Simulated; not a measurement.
# Collinear magnetic orders of Er, part 2 of 2

Does Er prefer parallel or opposed moments?

Plane-wave spin-polarised DFT; first run at PBE with U = 6 eV on Er f; each input names its own settings.

So far. Step 2 (Start 1: ferro ++): The run ends ferromagnetic, with moments up to 2.07 μB. Step 3 (Run 2 (antiferro +−)): The run ends antiferromagnetic, with moments up to 2.09 μB, 0.631 meV an atom below the first run in free energy.

In doubt: a part-filled 4f shell, where there is one, can sit in one of many states (in some of the runs), so energies may not be the lowest and differences between runs may mislead; derivatives with an open 4f shell can jump between states (in some of the runs), which bears on exchange couplings and what follows from them.

## Step 4: Run 3 (antiferro q=(0,0,1/2) +−+−)

Level of this step: PBE with U = 6 eV on Er f; plane-wave spin-polarised DFT, collinear, default PAW files, self-consistent single point.

Wavevectors q are in fractions of the reciprocal vectors of the first cell as typed.

This order needs a doubled cell of 4 atoms.

Input file input.yaml:

```yaml
crystal:
  lattice:
    - [3.5588, 0.0, 0.0]
    - [-1.7794, 3.082011207, 0.0]
    - [0.0, 0.0, 11.1748]
  atoms:
    - { symbol: Er, position: [0.3333333333, 0.6666666667, 0.125], spin: 3.0 }
    - { symbol: Er, position: [0.3333333333, 0.6666666667, 0.625], spin: -3.0 }
    - { symbol: Er, position: [0.6666666667, 0.3333333333, 0.375], spin: 3.0 }
    - { symbol: Er, position: [0.6666666667, 0.3333333333, 0.875], spin: -3.0 }
magnetization:
  spin_polarized: true
kpoints:
  mp_grid: { grid: [12, 12, 3] }
hamiltonian:
  xc: pbe
  hubbard: { sites: [{ species: Er, l: f, u_eff: 6.0 }] }
scf:
  occupations: { method: fermi_dirac, width: 0.15 }
  lower_state_search: "off"
checkpoint:
  write: ground.run
  compress: false
  write_wavefunctions: false
  write_every: 100000
```

The run is started by

```sh
> dft run input.yaml --threads 2 --pin off --max-ram 5120MiB --backend cpu --events-out ev --progress --plain --runs-dir out
```

Numbers of over 12 decimals in the logs are rounded to 6 here.

The log of the run:

```text
Er: projections on atomic orbitals take those of the free atom [Kr 4d10] 4f12 5s2 5p6 5d0 6s2, of charge +0.00 (hamiltonian.pseudopotentials.projection_atoms); the dataset's partial waves leave at most 1.3e-4 of an orbital's norm unspanned inside its sphere
band count auto-derived: 61, from the close of a first SCF at 60 (N_el = 88.0; filled up to band 44; 60 by the electrons, moments and atoms)
Engine: dft, aarch64-unknown-linux-gnu
Pseudopotentials: kind: paw
Pseudopotential: Er, paw, valence charge 22, recommended cutoff 420 eV (normal), Er.paw
[...]
Mixer restart at iter 83: flushing history
iteration 83: the SCF's residuals had fallen too slowly under its mixing. It goes on by minimising its free energy, and can end on another state than longer mixing would; under `scf.algorithm: density_mixing` no SCF does so, but by `scf.convergence.dm_fallback`
SCF iter  84: F=—  HF=-48345.319991 eV  |F-HF|=—  |Δ(HF+E_count)|=   7.20e-2  Δρ=2.02e-2 (↑4.33e-3 ↓2.02e-2)  dr2=1.71e0  dr2_m=7.82e-2  M=0.025 μB ∫|m|=8.621 μB  ethr=1.14e-6  ⟨swp⟩=14.6  Hψ=75567  notcnv=0
```

Run time: 4.7 min. Hardware: 2 threads of Arm Neoverse V2, shared host; peak memory 2.1 GiB.

Residual by cycle:

cycle, log10 residual and a bar from the least value:
```
        1        0.2 ##############################
        9        0.3 ##############################
       16       -2.5 
       24       -0.2 #########################
       31       -1.0 ################
       39       -1.8 #######
       46       -1.8 #######
       54       -1.0 ################
       61       -0.6 #####################
       69       -0.2 #########################
       76       -1.0 ################
       84        0.2 ##############################
```

The run was cut off at its time limit.

After 84 cycles the residual stands at 1.7.

## Step 5: Run 4 (antiferro q=(0,1/2,1/2) +−+−)

The cell is doubled to 4 atoms to hold this order.

input.yaml, the sections that differ from step 4:

```yaml
crystal:
  lattice:
    - [3.5588, 0.0, 0.0]
    - [-3.5588, 6.164022414, 0.0]
    - [-1.7794, 3.082011207, 5.5874]
  atoms:
    - { symbol: Er, position: [0.3333333333, 0.2083333333, 0.25], spin: 3.0 }
    - { symbol: Er, position: [0.3333333333, 0.7083333333, 0.25], spin: -3.0 }
    - { symbol: Er, position: [0.6666666667, 0.7916666666, 0.75], spin: 3.0 }
    - { symbol: Er, position: [0.6666666667, 0.2916666666, 0.75], spin: -3.0 }
kpoints:
  mp_grid: { grid: [12, 6, 12] }
# magnetization, hamiltonian, scf, checkpoint: as in step 4
```

The log of the run:

```text
Er: projections on atomic orbitals take those of the free atom [Kr 4d10] 4f12 5s2 5p6 5d0 6s2, of charge +0.00 (hamiltonian.pseudopotentials.projection_atoms); the dataset's partial waves leave at most 1.3e-4 of an orbital's norm unspanned inside its sphere
band count auto-derived: 61, from the close of a first SCF at 60 (N_el = 88.0; filled up to band 44; 60 by the electrons, moments and atoms)
Engine: dft, aarch64-unknown-linux-gnu
Pseudopotentials: kind: paw
Pseudopotential: Er, paw, valence charge 22, recommended cutoff 420 eV (normal), Er.paw
[...]
SCF iter  45: F=—  HF=-48345.545610 eV  |F-HF|=—  |Δ(HF+E_count)|=   3.96e-5  Δρ=1.00e-5 (↑1.00e-5 ↓1.00e-5)  dr2=3.28e-8  dr2_m=5.19e-8  M=0.000 μB ∫|m|=8.442 μB  β_m=0.18  ethr=3.77e-11  ⟨swp⟩=8.7  Hψ=71048  notcnv=0
SCF iter  46: F=—  HF=-48345.545746 eV  |F-HF|=—  |Δ(HF+E_count)|=   1.36e-4  Δρ=1.00e-5 (↑1.00e-5 ↓1.00e-5)  dr2=3.88e-8  dr2_m=5.18e-8  M=0.000 μB ∫|m|=8.442 μB  β_m=0.27  ethr=3.73e-11  ⟨swp⟩=12.4  Hψ=95981  notcnv=0
Error: SIGTERM received: cancelled by the caller after 46 completed SCF iterations
```

Elapsed: 4.7 min, on 2 threads; peak memory 2.5 GiB.

Residual by cycle:

cycle, log10 residual and a bar from the least value:
```
        1        0.2 ##############################
        5       -0.7 ##########################
        9        0.2 ##############################
       13       -2.0 #####################
       17       -1.4 ########################
       21       -2.2 ####################
       26       -3.8 ##############
       30       -4.2 #############
       34       -5.0 ##########
       38       -6.8 ###
       42       -7.5 
       46       -7.4
```

The run was cut off at its time limit.

After 46 cycles the residual stands at 3.9e-8.

The program's message: “Error: SIGTERM received: cancelled by the caller after 46 completed SCF iterations”

## Step 6: Energies of the orders

Lowest of the starts tried; no proof of the ground state. Ranking, by row:

| typed order | final state | order kept | energy over the lowest (meV an atom) | energy (meV a magnetic atom) | largest moment (μB) | net moment (μB a cell) | atoms |
| --- | --- | --- | --- | --- | --- | --- | --- |
| antiferro +- | antiferromagnetic | yes | 0 | 0 | 2.089 | 0 | 2 |
| ferro ++ | ferromagnetic | yes | 0.631 | 0.631 | 2.075 | 4.184 | 2 |

## Step 7: Outcome

```
lowest of the finished runs       : antiferromagnetic (typed antiferro +−)
largest site moment in that state : 2.09 μB
net moment a cell in that state   : 0 μB
next state                        : ferromagnetic, 0.631 meV a magnetic atom higher
```

What this shows: Of the runs that finished, the antiferromagnetic state from the start «antiferro +−» lies lowest, with moments up to 2.09 μB, 0.63 meV a magnetic atom below the next, a ferromagnetic state. The two lowest states lie so close that the mesh, the functional or spin–orbit coupling could swap them. The moments on Er change by no more than 1 % between the orders, so they keep their size. A coupling run on the lowest state with moments reads a negative rotation (-1.8 meV a cell at q = (0.33, 0.33, 0.00) of its cell, a point of a coarse mesh), so another order, collinear or not, may lie lower; for orders in the ranking the self-consistent energies outweigh this reading. Not in the ranking, since the run did not finish: «antiferro q=(0,0,1/2) +−+−» and «antiferro q=(0,1/2,1/2) +−+−». When it was cut, «antiferro q=(0,1/2,1/2) +−+−» had a Harris–Foulkes energy 416 meV an atom below the lowest ranked state, so the ranking may miss the ground state. These are free energies at a smearing of 0.15 eV.

To bear in mind: Only free energies at a smearing of 0.15 eV are compared; with states at the Fermi level the differences shift at zero width. Only the starts of this study were tried; further patterns, canted and longer-period orders are not in the ranking. The cell is a database entry; whether it is the phase that this substance takes at low temperature was not checked, so the results belong to this structure alone. The program's own search for lower states was off in the run that this rests on. Open f shells have many stationary orbital fillings and no spin–orbit coupling acts here, so the state need not be the lowest and spin-only moments miss the orbital part.

[Logs and program files are shortened in this print: banners, set-up blocks, solver, clock and traceback lines can be left out without a mark of their own.]

[Logs are printed without paths, hosts, clocks, repeated set-up lines and the standing remarks that a program may print on its own settings, such as how far it seeks lower states.]

[Hosts, paths, dates, database ids (printed as entryN), source tags and the programs' standing remarks are cut or masked in the printed files.]

[Where a cell is said to come from a database of computed structures, the database is the Materials Project.]
